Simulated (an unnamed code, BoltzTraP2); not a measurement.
# Band extrema and thermoelectric coefficients of VO2F

How do electrons and holes move in VO2F? Find the band edges, their curvature and the transport coefficients against doping.

Method: DFT PBEsol, scalar-relativistic, plane waves, PAW, in the unnamed code.

### 1. Set-up

The structure is monoclinic, space group Cm (No. 8). The conventional cell has a = 10.767 Å, b = 3.188 Å, c = 4.241 Å, α = 90.00°, β = 110.37°, γ = 90.00°. Nearest to V lie 3 O at 1.62 to 1.81 Å and 1 F at 1.76 Å. Nearest to O lie 1 V at 1.62 Å. Nearest to O lie 2 V at 1.81 Å. F has 1 V at 1.76 Å nearest. Farther neighbours and most contacts between anions are not listed.

As a file:

```cif
data_structure
_symmetry_space_group_name_H-M 'P 1'
_symmetry_Int_Tables_number 1
_cell_length_a 5.6145
_cell_length_b 5.6145
_cell_length_c 4.2412
_cell_angle_alpha 109.501
_cell_angle_beta 109.501
_cell_angle_gamma 32.992
_cell_volume 68.24
loop_
_atom_site_label
_atom_site_type_symbol
_atom_site_fract_x
_atom_site_fract_y
_atom_site_fract_z
_atom_site_occupancy
V1 V 0.01300 0.01300 0.03066 1
O2 O 0.01188 0.01188 0.41197 1
O3 O 0.58572 0.58572 0.98895 1
F4 F 0.84266 0.84266 0.78622 1
```

### 2. A first look on a coarse mesh

A cheap first run: it tells metal from semiconductor and sets the mesh and the occupations of what follows.

The input, input.yaml:

```yaml
crystal:
  lattice:
    - [5.383408, -1.594244, 0.0]
    - [5.383408, 1.594244, 0.0]
    - [-1.476561, 0.0, 3.975826]
  atoms:
    - { symbol: V, position: [0.013001, 0.013001, 0.030661] }
    - { symbol: O, position: [0.011883, 0.011883, 0.411973] }
    - { symbol: O, position: [0.585716, 0.585716, 0.98895] }
    - { symbol: F, position: [0.842663, 0.842663, 0.786225] }
kpoints:
  mp_grid: { grid: [6, 6, 4] }
hamiltonian:
  xc: pbesol
scf:
  occupations: { method: gaussian, width: 0.1 }
output:
  forces: true
  stress: true
  eigenvalues: true
```

Started as:

```
$ dft run input.yaml --threads 2 --pin off --max-ram 5120MiB --backend cpu --events-out ev --progress --plain --runs-dir out
```

Numbers of over 12 decimals in the logs are rounded to 6 here.

What it wrote:

```text
Engine: dft, x86_64-unknown-linux-gnu
Pseudopotentials: kind: paw
Pseudopotential: V, paw, valence charge 13, recommended cutoff 420 eV (normal), V.paw
Pseudopotential: O, paw, valence charge 6, recommended cutoff 420 eV (normal), O.paw
Pseudopotential: F, paw, valence charge 7, recommended cutoff 420 eV (normal), F.paw
Functional definition: PBEsol
  exchange = pbesol_x
  correlation = pbesol_c
Crystal: 4 atoms, lattice volume = 68.245 Å³
Basis set: ecut = 420 eV, 1331 PW (Γ), exchange–correlation on 80×80×60 points (8 copies of the dense FFT grid, shifted against one another)
Bands: 20, of which v1, the nominal top of the filled ones, is band 16 counted from 1 (15 counted from 0)
Symmetry: 2 space group operations
Space group: Cm (ITA 8), of the structure as read, at distance tolerance 4.1e-5 Å
k-points: 47 of 144 (time reversal used)
Non-local potential: V, projectors of the file, l = 0: 3, l = 1: 2, l = 2: 3, l = 3: 1
Non-local potential: O, projectors of the file, l = 0: 2, l = 1: 2, l = 2: 1
Non-local potential: F, projectors of the file, l = 0: 2, l = 1: 2, l = 2: 1
PAW form: soft (Blöchl's): semilocal exchange-correlation on the pseudo side does not see the compensation charge
PAW frozen core: V, regenerated for the run's functional, and the local potential with it (the file was generated under x = pbe(κ = 0.804, μ = 0.219515), c = pbe(β = 0.066725))
PAW frozen core: O, regenerated for the run's functional, and the local potential with it (the file was generated under x = pbe(κ = 0.804, μ = 0.219515), c = pbe(β = 0.066725))
PAW frozen core: F, regenerated for the run's functional, and the local potential with it (the file was generated under x = pbe(κ = 0.804, μ = 0.219515), c = pbe(β = 0.066725))
PAW one-centre angular grid: V, 590 points (default); XC on 64 Gauss nodes
PAW one-centre angular grid: O, 110 points (default); XC on 64 Gauss nodes
PAW one-centre angular grid: F, 110 points (default); XC on 64 Gauss nodes
Initial density: superposition of atomic densities (neutral atoms: chi_scale 0, normalization atom), corrected by the library's trained network
Initial wavefunctions: pseudopotential atomic-orbital guess
Functional: x = pbesol(κ = 0.804, μ = 0.123457), c = pbesol(β = 0.046)
SCF iter   1: F=—  HF=-4809.068425 eV  |F-HF|=—  |Δ(HF+E_count)|=         —  Δρ=1.53e-2  dr2=1.39e-1  ethr=1.77e-3  ⟨swp⟩=5.5  Hψ=4066  notcnv=0
preconditioner: auto → none  [insulator: Δε(μ)=2.241 eV  Ē_g=9.943 eV  σ=0.100 eV  W_gap=1.00  n_scr=12 (ndim 8)  ℏωp=22.0 eV  f_vac=0.309  D(μ)=0.00/eV (n_scr^D=0)  ε∞_Penn≈5.9]
SCF iter   2: F=—  HF=-4809.154187 eV  |F-HF|=—  |Δ(HF+E_count)|=   8.58e-2  Δρ=3.41e-2  dr2=9.04e-1  ethr=4.34e-4  ⟨swp⟩=2.1  Hψ=2000  notcnv=0  recentre
SCF iter   3: F=—  HF=-4809.049824 eV  |F-HF|=—  |Δ(HF+E_count)|=   1.04e-1  Δρ=7.18e-3  dr2=3.01e-2  ethr=4.34e-4  ⟨swp⟩=2.0  Hψ=1645  notcnv=0
SCF iter   4: F=—  HF=-4809.045327 eV  |F-HF|=—  |Δ(HF+E_count)|=   4.50e-3  Δρ=1.61e-3  dr2=1.46e-3  ethr=9.42e-5  ⟨swp⟩=2.2  Hψ=1615  notcnv=0
SCF iter   5: F=—  HF=-4809.045206 eV  |F-HF|=—  |Δ(HF+E_count)|=   1.21e-4  Δρ=8.07e-4  dr2=1.63e-4  ethr=4.57e-6  ⟨swp⟩=2.1  Hψ=1268  notcnv=0
SCF iter   6: F=—  HF=-4809.045305 eV  |F-HF|=—  |Δ(HF+E_count)|=   9.85e-5  Δρ=2.11e-4  dr2=1.59e-5  ethr=5.09e-7  ⟨swp⟩=2.1  Hψ=1417  notcnv=0
SCF iter   7: F=—  HF=-4809.045323 eV  |F-HF|=—  |Δ(HF+E_count)|=   1.84e-5  Δρ=1.30e-4  dr2=8.10e-6  ethr=4.97e-8  ⟨swp⟩=2.0  Hψ=1498  notcnv=0
SCF iter   8: F=—  HF=-4809.045323 eV  |F-HF|=—  |Δ(HF+E_count)|=   1.15e-7  Δρ=4.79e-5  dr2=5.09e-7  ethr=2.53e-8  ⟨swp⟩=2.1  Hψ=1326  notcnv=0
SCF iter   9: F=-4809.045324 eV  HF=-4809.045324 eV  |F-HF|=1.16e-8  |Δ(HF+E_count)|=   6.42e-7  Δρ=7.82e-6  dr2=2.34e-8  ethr=3.13e-10  ⟨swp⟩=5.1  Hψ=3929  notcnv=0
SCF 1 converged in 9 iterations: F = -4809.045324 eV  dr2 = 2.34e-8
  greatest PAW one-centre occupation: 1.000 electrons in one spin orbital (limit 2), on the V atom at site 0 (counted from 0), in its partial waves of l = 0
SCF converged after 9 iterations
Free energy (F): -4809.045324 eV
Harris-Foulkes:  -4809.045324 eV  (|F-HF|=1.16e-8)
Internal energy: -4809.045324 eV  (E = F + TS)
E sigma→0 (E₀):  -4809.045324 eV
Fermi energy:    1.650513 eV
--- Per-component energies (eV) ---
  E_band       = -489.271262
  E_kinetic    = 882.795919
  E_local      = -3845.683785  (includes V_loc(G=0)·N_el)
  E_nonlocal   = 120.566383
  E_hartree    = 1564.343860
  E_xc         = -349.943190
  E_vxc        = -447.854827  (∫ρ·V_xc dr)
  E_paw        = -1580.099653  (= ΣΔE_a)
  E_vpaw       = -327.792332  (= ΣTr[D̂ρ^β])
  E_aug_tail   = 0.006988  (compensation charges beyond the density's cutoff)
  E_ewald      = -1601.294543
  E_core_change = 0.262698  (= ΣΔE_core)
  E_smearing   = -0.000000  (= −TS)
  E_closure    = 0.000000  (closes the sum)
  Σ components = -4809.045324   (vs F -4809.045324, Δ=0.00e0)
--- Forces (eV/Å), atoms counted from 1 ---
  atom   1  V     -0.70224427    -0.00000000     0.80144759
  atom   2  O      0.59034156     0.00000000    -1.56851351
  atom   3  O     -0.83447923    -0.00000000     0.17403203
  atom   4  F      0.94642118    -0.00000000     0.59314252
  max |Σ_I F_I| component: 1.09e-4 eV/Å
--- Stress (GPa, compression-positive) ---
       -5.621816      -0.000000       0.531596
       -0.000000      -6.515254       0.000000
        0.531592       0.000000      -7.717279
  P = ⅓ Tr σ = -6.6181 GPa (-66.181 kbar)
--- Band table (eV; the first three rows and the last of 47) ---
  k-point 0: bands = [... 12 lower, -1.6160, -1.0898, -0.5732, -0.4738, 3.2342, 3.7751, 5.2732, 5.8487]
  k-point 1: bands = [... 12 lower, -1.8172, -0.8488, -0.5781, -0.0746, 3.4242, 3.8830, 5.3454, 5.9559]
  k-point 2: bands = [... 12 lower, -1.8561, -0.8354, -0.5835, 0.1658, 3.6175, 3.9907, 5.4184, 5.9180]
  k-point 46: bands = [... 12 lower, -1.8768, -0.8551, -0.5744, 0.1554, 3.6190, 4.0233, 5.2873, 5.9252]
```

The job ended after 1.7 s (2 threads of Intel Xeon 6975P-C (Granite Rapids), shared host; peak memory 0.42 GiB).

The column dr2 measures how far the density is from self-consistency, as an energy; F and HF (Harris–Foulkes) agree once it is small.

A gap read on the k-mesh alone can miss the band edges.

Numbers from this step:

```yaml
free_energy: -4809.0453 eV
pressure: -6.618 GPa
energy_per_atom: -1202.2613 eV
volume_per_atom: 17.06 Å³
vbm_k: 0.3333, -0.3333, -0.5
cbm_k: 0.1667, -0.3333, 0
gap_on_the_ground_state_mesh: 2.383 eV
direct_gap_on_the_ground_state_mesh: 2.712 eV
```

Force by atom:

```csv
atom,x (eV/Å),y (eV/Å),z (eV/Å),size
V1,-0.70,0.00,0.80,1.07
O2,0.59,0.00,-1.57,1.68
O3,-0.83,0.00,0.17,0.85
F4,0.95,0.00,0.59,1.12
```

The cell starts stretched (-6.6 GPa), and the mesh shows a gap of 2.38 eV.

### 3. Rough relaxation

The start is far from rest, so a rough relaxation on the coarse mesh comes first.

Edit input.yaml of step 2 so:

```diff
@@ -11,3 +11,3 @@
 kpoints:
-  mp_grid: { grid: [6, 6, 4] }
+  mp_grid: { grid: [6, 6, 6] }
 hamiltonian:
@@ -20 +20,6 @@
   eigenvalues: true
+relax:
+  adjacent_minimum: "off"
+  f_tol: 0.05
+  max_steps: 80
+  cell: { stress_tol: 0.5 }
```

What it wrote:

```text
[...]
Crystal: 4 atoms, lattice volume = 68.245 Å³
Basis set: ecut = 420 eV, 1331 PW (Γ), exchange–correlation on 80×80×60 points (8 copies of the dense FFT grid, shifted against one another)
Bands: 20, of which v1, the nominal top of the filled ones, is band 16 counted from 1 (15 counted from 0)
Symmetry: 2 space group operations
[...]
k-points: 68 of 216 (time reversal used)
[...]
SCF iter   1: F=—  HF=-4809.068987 eV  |F-HF|=—  |Δ(HF+E_count)|=         —  Δρ=1.53e-2  dr2=1.39e-1  ethr=1.77e-3  ⟨swp⟩=5.4  Hψ=5874  notcnv=0
[...]
SCF iter   9: F=-4809.045892 eV  HF=-4809.045892 eV  |F-HF|=1.02e-8  |Δ(HF+E_count)|=   6.47e-7  Δρ=7.73e-6  dr2=2.33e-8  ethr=3.13e-10  ⟨swp⟩=5.1  Hψ=5682  notcnv=0
SCF 1 converged in 9 iterations: F = -4809.045892 eV  dr2 = 2.33e-8
[...]
relax step   1: F+E_penalty+E_count = -4809.04589155 eV  Δ(F+E_penalty+E_count) = +0.000e0 eV  max|allowed force component| = 1.564e0 eV/Å  Δτ_max = 0.0000 Å  P = -6.623 GPa  Ω = 68.245 Å³  (9 SCF iters, dr2 threshold 1.00e-7 eV, accepted)
Crystal: 4 atoms, lattice volume = 66.912 Å³
Basis set: ecut = 420 eV, 1307 PW (Γ), exchange–correlation on 80×80×60 points (8 copies of the dense FFT grid, shifted against one another)
[...]
iter 1 solved again at ethr=8.30e-5 eV; its pass at ethr=3.10e-3 eV (dr2=2.66e-2 eV) is discarded
[...]
SCF iter   8: F=-4809.125360 eV  HF=-4809.125360 eV  |F-HF|=1.80e-7  |Δ(HF+E_count)|=   5.47e-7  Δρ=2.19e-5  dr2=2.38e-7  ethr=1.25e-9  ⟨swp⟩=3.0  Hψ=5531  notcnv=0
the search or the solves at the SCF's close seem to have found levels that the self-consistency loop had missed (the run counts 2). By its estimate they hold under 1e-12 electrons; where the run keeps them, the occupations were computed again with them
SCF 2 converged in 8 iterations: F = -4809.125360 eV  dr2 = 2.38e-7
relax step   2: F+E_penalty+E_count = -4809.12536006 eV  Δ(F+E_penalty+E_count) = -7.947e-2 eV  max|allowed force component| = 6.712e-1 eV/Å  Δτ_max = 0.0412 Å  P = -2.615 GPa  Ω = 66.912 Å³  energy of the carried Pulay correction = +4.865e-3 eV  (8 SCF iters, dr2 threshold 4.00e-7 eV, accepted)
Crystal: 4 atoms, lattice volume = 66.692 Å³
Basis set: ecut = 420 eV, 1293 PW (Γ), exchange–correlation on 80×80×60 points (8 copies of the dense FFT grid, shifted against one another)
[...]
SCF iter   8: F=-4809.139465 eV  HF=-4809.139465 eV  |F-HF|=1.32e-7  |Δ(HF+E_count)|=   2.30e-7  Δρ=1.96e-5  dr2=2.06e-7  ethr=1.25e-9  ⟨swp⟩=5.0  Hψ=5801  notcnv=0
SCF 3 converged in 8 iterations: F = -4809.139465 eV  dr2 = 2.06e-7
relax step   3: F+E_penalty+E_count = -4809.13946524 eV  Δ(F+E_penalty+E_count) = -1.411e-2 eV  max|allowed force component| = 7.063e-2 eV/Å  Δτ_max = 0.0260 Å  P = +0.506 GPa  Ω = 66.692 Å³  energy of the carried Pulay correction = +5.679e-3 eV  (8 SCF iters, dr2 threshold 4.00e-7 eV, accepted)
[...]
relax step   4: F+E_penalty+E_count = -4809.13957695 eV  Δ(F+E_penalty+E_count) = -1.117e-4 eV  max|allowed force component| = 1.996e-2 eV/Å  Δτ_max = 0.0277 Å  P = +0.083 GPa  Ω = 67.009 Å³  energy of the carried Pulay correction = +4.508e-3 eV  (8 SCF iters, dr2 threshold 4.00e-7 eV, accepted)
[...]
SCF iter   6: F=-4809.136395 eV  HF=-4809.136395 eV  |F-HF|=1.08e-8  |Δ(HF+E_count)|=   1.01e-7  Δρ=3.46e-6  dr2=2.28e-9  ethr=1.25e-11  ⟨swp⟩=3.0  Hψ=5219  notcnv=0
SCF 5 converged in 6 iterations: F = -4809.136395 eV  dr2 = 2.28e-9
relax step   5: F+E_penalty+E_count = -4809.13639486 eV  Δ(F+E_penalty+E_count) = +3.182e-3 eV  max|allowed force component| = 1.959e-2 eV/Å  Δτ_max = 0.0000 Å  P = -0.014 GPa  Ω = 67.009 Å³  stress off target by 1.99e-1 GPa  SCF on the basis re-selected at this cell (its energy is not comparable with the rows above)  (6 SCF iters)
basis re-selected at this cell: Δ(F+E_penalty+E_count) = +3.182e-3 eV, ΔP = -0.098 GPa vs the last step (what re-selecting the basis moved, of the pressure what is left beyond the Pulay correction that the steps carried, after the strain that the cell walked since its last selection, with what the two solves' SCF thresholds leave and, on support functions, any second-order correction that the steps lacked; it is no m [...]
SCF converged after 6 iterations
Free energy (F): -4809.136395 eV
[...]
Internal energy: -4809.136395 eV  (E = F + TS)
E sigma→0 (E₀):  -4809.136395 eV
Fermi energy:    1.885970 eV
[...]
--- Forces (eV/Å), atoms counted from 1 ---
  atom   1  V     -0.01154147    -0.00000000     0.01958759
  atom   2  O      0.00763477    -0.00000000    -0.00011743
  atom   3  O      0.01396577     0.00000000    -0.01363924
  atom   4  F     -0.01010696     0.00000000    -0.00583274
  max |Σ_I F_I| component: 4.79e-5 eV/Å
--- Stress (GPa, compression-positive) ---
        0.176062      -0.000000      -0.080682
       -0.000000      -0.134453       0.000000
       -0.080693       0.000000      -0.084823
  P = ⅓ Tr σ = -0.0144 GPa (-0.144 kbar)
--- Band table (eV; the first three rows and the last of 68) ---
  k-point 0: bands = [... 12 lower, -1.5396, -1.0050, -0.5008, -0.4194, 3.6446, 4.2364, 5.8350, 6.4144]
  k-point 1: bands = [... 12 lower, -1.7872, -0.8307, -0.4992, -0.1471, 3.7414, 4.2854, 5.8699, 6.5712]
  k-point 2: bands = [... 12 lower, -1.8364, -0.7366, -0.4968, 0.1752, 3.9377, 4.3804, 5.9583, 6.5478]
  k-point 67: bands = [... 12 lower, -1.8729, -0.7642, -0.4878, 0.2827, 4.0394, 4.4666, 5.8635, 6.5331]
--- Relaxed structure (4 steps of the walk, 4 accepted, 1 SCFs on fresh bases) ---
  F+E_penalty+E_count = -4809.13639486 eV   max|allowed force component| = 1.959e-2 eV/Å   (the final SCF, on the basis selected at the relaxed cell)
  cell:  # Å, volume = 67.0092 Å³
    - [5.462373, -1.564506, 0.00429987]
    - [5.462373, 1.564506, 0.00429987]
    - [-1.495044, 1.8805297074575606e-17, 3.919365]
  atoms:
    - { symbol: V, position: [0.012169, 0.012169, 0.032063] }
    - { symbol: O, position: [0.00990307, 0.00990307, 0.408046] }
    - { symbol: O, position: [0.583280, 0.583280, 0.995457] }
    - { symbol: F, position: [0.847911, 0.847911, 0.782243] }
```

Elapsed: 13 s, on 2 threads; peak memory 0.48 GiB; 25 s of CPU time.

Step by step:

```csv
step,energy less that of the first step (eV),largest force component (eV/Å),pressure (GPa),volume (Å³)
1,0.0000,1.5639,-6.62,68.24
2,-0.0795,0.6712,-2.61,66.91
3,-0.0936,0.0706,0.51,66.69
4,-0.0937,0.0200,0.08,67.01
5*,-0.0905,0.0196,-0.01,67.01
```

Relaxation steps marked * repeat the geometry before them on a plane-wave basis chosen anew for their cell, so energy and pressure can jump there.

The run keeps the 2 symmetry operations that it works with, so distortions that break them were not tested.

```csv
cell as run,before,after,change
a (Å),5.615,5.682,+1.2 %
b (Å),5.615,5.682,+1.2 %
c (Å),4.241,4.195,-1.1 %
α (°),109.50,109.99,+0.5 %
β (°),109.50,109.99,+0.5 %
γ (°),32.99,31.97,-3.1 %
volume (Å³/atom),17.06,16.75,-1.8 %
```

The atoms that moved most (Å, as changes of fractional coordinates times the final cell):

```csv
atom,dx,dy,dz,length
F4,0.063,0.000,-0.016,0.065
O3,-0.036,0.000,0.025,0.044
O2,-0.016,0.000,-0.015,0.022
V1,-0.011,0.000,0.005,0.012
```

Final coordinates:

```xyz
4
Lattice="5.4624 -1.5645 0.0043 5.4624 1.5645 0.0043 -1.4950 0.0000 3.9194" Properties=species:S:1:pos:R:3 pbc="T T T"
V     0.0850    0.0000    0.1258
O    -0.5019    0.0000    1.5994
O     4.8839    0.0000    3.9066
F     8.0937    0.0000    3.0732
```

This step gave:

```yaml
free_energy: -4809.1364 eV
pressure: -0.01440 GPa
energy_per_atom: -1202.2841 eV
volume_per_atom: 16.75 Å³
cbm_k: 0, -0.5, 0
gap_on_the_ground_state_mesh: 2.627 eV
direct_gap_on_the_ground_state_mesh: 2.972 eV
```

The relaxation ends with a largest force component of 0.020 eV/Å and a pressure of -0.01 GPa.

### 4. Relaxation

Gaps and masses hang on the geometry, which is therefore relaxed at this level first.

The input, input.yaml:

```yaml
crystal:
  lattice:
    - [5.4623725622, -1.5645058971, 0.0042998662]
    - [5.4623725622, 1.5645058971, 0.0042998662]
    - [-1.4950438037, 0.0, 3.9193649807]
  atoms:
    - { symbol: V, position: [0.0121694064, 0.0121694064, 0.0320632022] }
    - { symbol: O, position: [0.0099030672, 0.0099030672, 0.4080457598] }
    - { symbol: O, position: [0.5832797749, 0.5832797749, 0.9954570836] }
    - { symbol: F, position: [0.8479107515, 0.8479107515, 0.7822429543] }
kpoints:
  mp_grid: { grid: [8, 8, 6] }
hamiltonian:
  xc: pbesol
scf:
  occupations: { method: gaussian, width: 0.02 }
output:
  forces: true
  stress: true
  eigenvalues: true
relax:
  adjacent_minimum: "off"
  f_tol: 0.005
  max_steps: 80
  cell: { stress_tol: 0.05 }
```

What it wrote:

```text
[...]
Crystal: 4 atoms, lattice volume = 67.009 Å³
Basis set: ecut = 420 eV, 1299 PW (Γ), exchange–correlation on 80×80×60 points (8 copies of the dense FFT grid, shifted against one another)
Bands: 20, of which v1, the nominal top of the filled ones, is band 16 counted from 1 (15 counted from 0)
Symmetry: 2 space group operations
[...]
k-points: 114 of 384 (time reversal used)
[...]
cell:  # Å, volume = 66.9219 Å³
    - [5.580056, -1.562149, -0.139175]
    - [5.580056, 1.562149, -0.139175]
    - [-1.630169, 8.896774224458967e-18, 3.879297]
  atoms:
    - { symbol: V, position: [0.012167, 0.012167, 0.036513] }
    - { symbol: O, position: [0.010436, 0.010436, 0.411406] }
    - { symbol: O, position: [0.583366, 0.583366, 1.009619] }
    - { symbol: F, position: [0.847295, 0.847295, 0.760271] }
[key lines of the parts left out:]
SCF converged after 7 iterations
Free energy (F): -4809.139419 eV
Fermi energy:    1.914188 eV
P = ⅓ Tr σ = -0.0015 GPa (-0.015 kbar)
```

Wall time 81 s (2 threads); peak memory 0.53 GiB; 2.7 min of CPU time.

The steps of the relaxation:

```csv
step,energy less that of the first step (eV),largest force component (eV/Å),pressure (GPa),volume (Å³)
1,0.0000,0.0193,-0.01,67.01
2,-0.0002,0.0100,0.01,67.03
3,-0.0003,0.0054,0.02,67.08
4,0.0180,0.9900,-1.91,67.09
5,-0.0003,0.0044,0.00,67.09
6*,-0.0011,0.0043,0.01,67.09
7,0.0096,0.6794,0.40,67.14
8,-0.0011,0.0061,-0.01,67.14
9,0.0051,0.3880,0.79,67.12
10,-0.0013,0.0023,-0.01,67.12
11*,-0.0018,0.0023,0.00,67.12
12,-0.0023,0.0060,0.00,67.06
13,-0.0024,0.0053,0.00,67.02
14,-0.0025,0.0016,0.00,67.00
15*,-0.0024,0.0014,0.01,67.00
16,-0.0029,0.0053,0.03,66.88
17,-0.0008,0.2898,-0.41,66.91
18,-0.0028,0.0035,0.00,66.92
19*,-0.0027,0.0035,0.00,66.92
```

Relaxation steps marked * repeat the geometry before them on a plane-wave basis chosen anew for their cell, so energy and pressure can jump there. Relaxation steps 4, 7, 9, 17 were tried and not accepted.

The run keeps the 2 symmetry operations that it works with, so distortions that break them were not tested.

```csv
cell as run,before,after,change
a (Å),5.682,5.796,+2.0 %
b (Å),5.682,5.796,+2.0 %
c (Å),4.195,4.208,+0.3 %
α (°),109.99,113.27,+3.0 %
β (°),109.99,113.27,+3.0 %
γ (°),31.97,31.27,-2.2 %
volume (Å³/atom),16.75,16.73,-0.1 %
```

The atoms that moved most (Å, as changes of fractional coordinates times the final cell):

```csv
atom,dx,dy,dz,length
F4,0.029,0.000,-0.085,0.090
O3,-0.022,0.000,0.055,0.059
V1,-0.007,0.000,0.017,0.019
O2,0.000,0.000,0.013,0.013
```

The relaxed structure:

```xyz
4
Lattice="5.5801 -1.5621 -0.1392 5.5801 1.5621 -0.1392 -1.6302 0.0000 3.8793" Properties=species:S:1:pos:R:3 pbc="T T T"
V     0.0763    0.0000    0.1383
O    -0.5542    0.0000    1.5931
O     4.8646    0.0000    3.7542
F     8.2165    0.0000    2.7135
```

This step gave:

```
free energy                         : -4809.1394 eV
pressure                            : -0.001498 GPa
energy per atom                     : -1202.2849 eV
volume per atom                     : 16.73 Å³
VBM k                               : 0.125, -0.125, -0.5
gap on the ground-state mesh        : 2.596 eV
direct gap on the ground-state mesh : 2.988 eV
```

The relaxation ends with a largest force component of 0.0035 eV/Å and a pressure of 0.00 GPa.

(Continued in part 2 of 4.)

[Launcher and loader lines and one remark on files are left out of these logs.]

[Logs are printed without paths, hosts, clocks, repeated set-up lines and the standing remarks that a program may print on its own settings, such as how far it seeks lower states.]

[Hosts, paths, dates, database ids (printed as entryN), source tags and the programs' standing remarks are cut or masked in the printed files.]
